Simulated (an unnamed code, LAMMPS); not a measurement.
# Settings and their price: Ca2+ triflate in diglyme and diethyl carbonate and dimethoxyethane at 400 K (131 atoms)

Density of this cell: 1.14 g/cm³. The cell holds 131 atoms: 32 C, 22 O, 68 H, 2 S, 6 F and 1 Ca. Its edges and angles: a = 11.429 Å, b = 11.429 Å, c = 11.429 Å, α = 90.0°, β = 90.0°, γ = 90.0°. 2 diglyme, 2 diethyl carbonate, 2 dimethoxyethane, 1 Ca2+, 2 triflate placed at random, at 1.14 g/cm³; overlaps pushed apart, then 10 ps at 550 K with divalent ions of Li, Roberts, Chakravorty and Merz (J. Chem. Theory Comput. 9, 2733 (2013)); MMFF94 bonds, angles, torsions, charges and radii (Halgren, J. Comput. Chem. 17, 490 (1996)) in harmonic and 12-6 forms; charges of ions scaled by 0.8. Snapshot after 30 ps at 400 K and fixed volume.

Geometry: as in the input.

Reference run: Kohn-Sham DFT, PBE+D3(BJ), PAW (set soft_2), plane waves (unnamed code), cutoff 420 eV, Γ point, fixed occupations.

* r.m.s. force component: 1.117 eV/Å
* pressure: 1.851 GPa
* gap (highest filled to lowest empty level): 3.634 eV
* SCF cycles: 10
* time: 22 s on 4 threads of Arm Neoverse V1, shared host

Variants, in no order:
A. norm-conserving potentials (1320 eV)
B. k-mesh 2×2×2
C. support functions low
D. cutoff 250 eV
E. cutoff 300 eV

**Question.** Rank the variants by how far their forces lie from the reference's, least first.

B, C, A, E, D.

```
                                variant  Δ force, r.m.s. (meV/Å)  share of r.m.s. force (%)
                        B. k-mesh 2×2×2                     1.77                      0.159
               C. support functions low                     6.02                      0.539
A. norm-conserving potentials (1320 eV)                     16.5                       1.47
                       E. cutoff 300 eV                     97.1                       8.69
                       D. cutoff 250 eV                      318                       28.5
```

[Logs are printed without paths, hosts, clocks, repeated set-up lines and the standing remarks that a program may print on its own settings, such as how far it seeks lower states.]

[Hosts, paths, dates, database ids (printed as entryN), source tags and the programs' standing remarks are cut or masked in the printed files.]

[The MMFF94 radii named for the starting cell were scaled by 0.96; in molecules described by MMFF94, hydrogen bound to N, O or S took a small fixed 12-6 site in their place.]
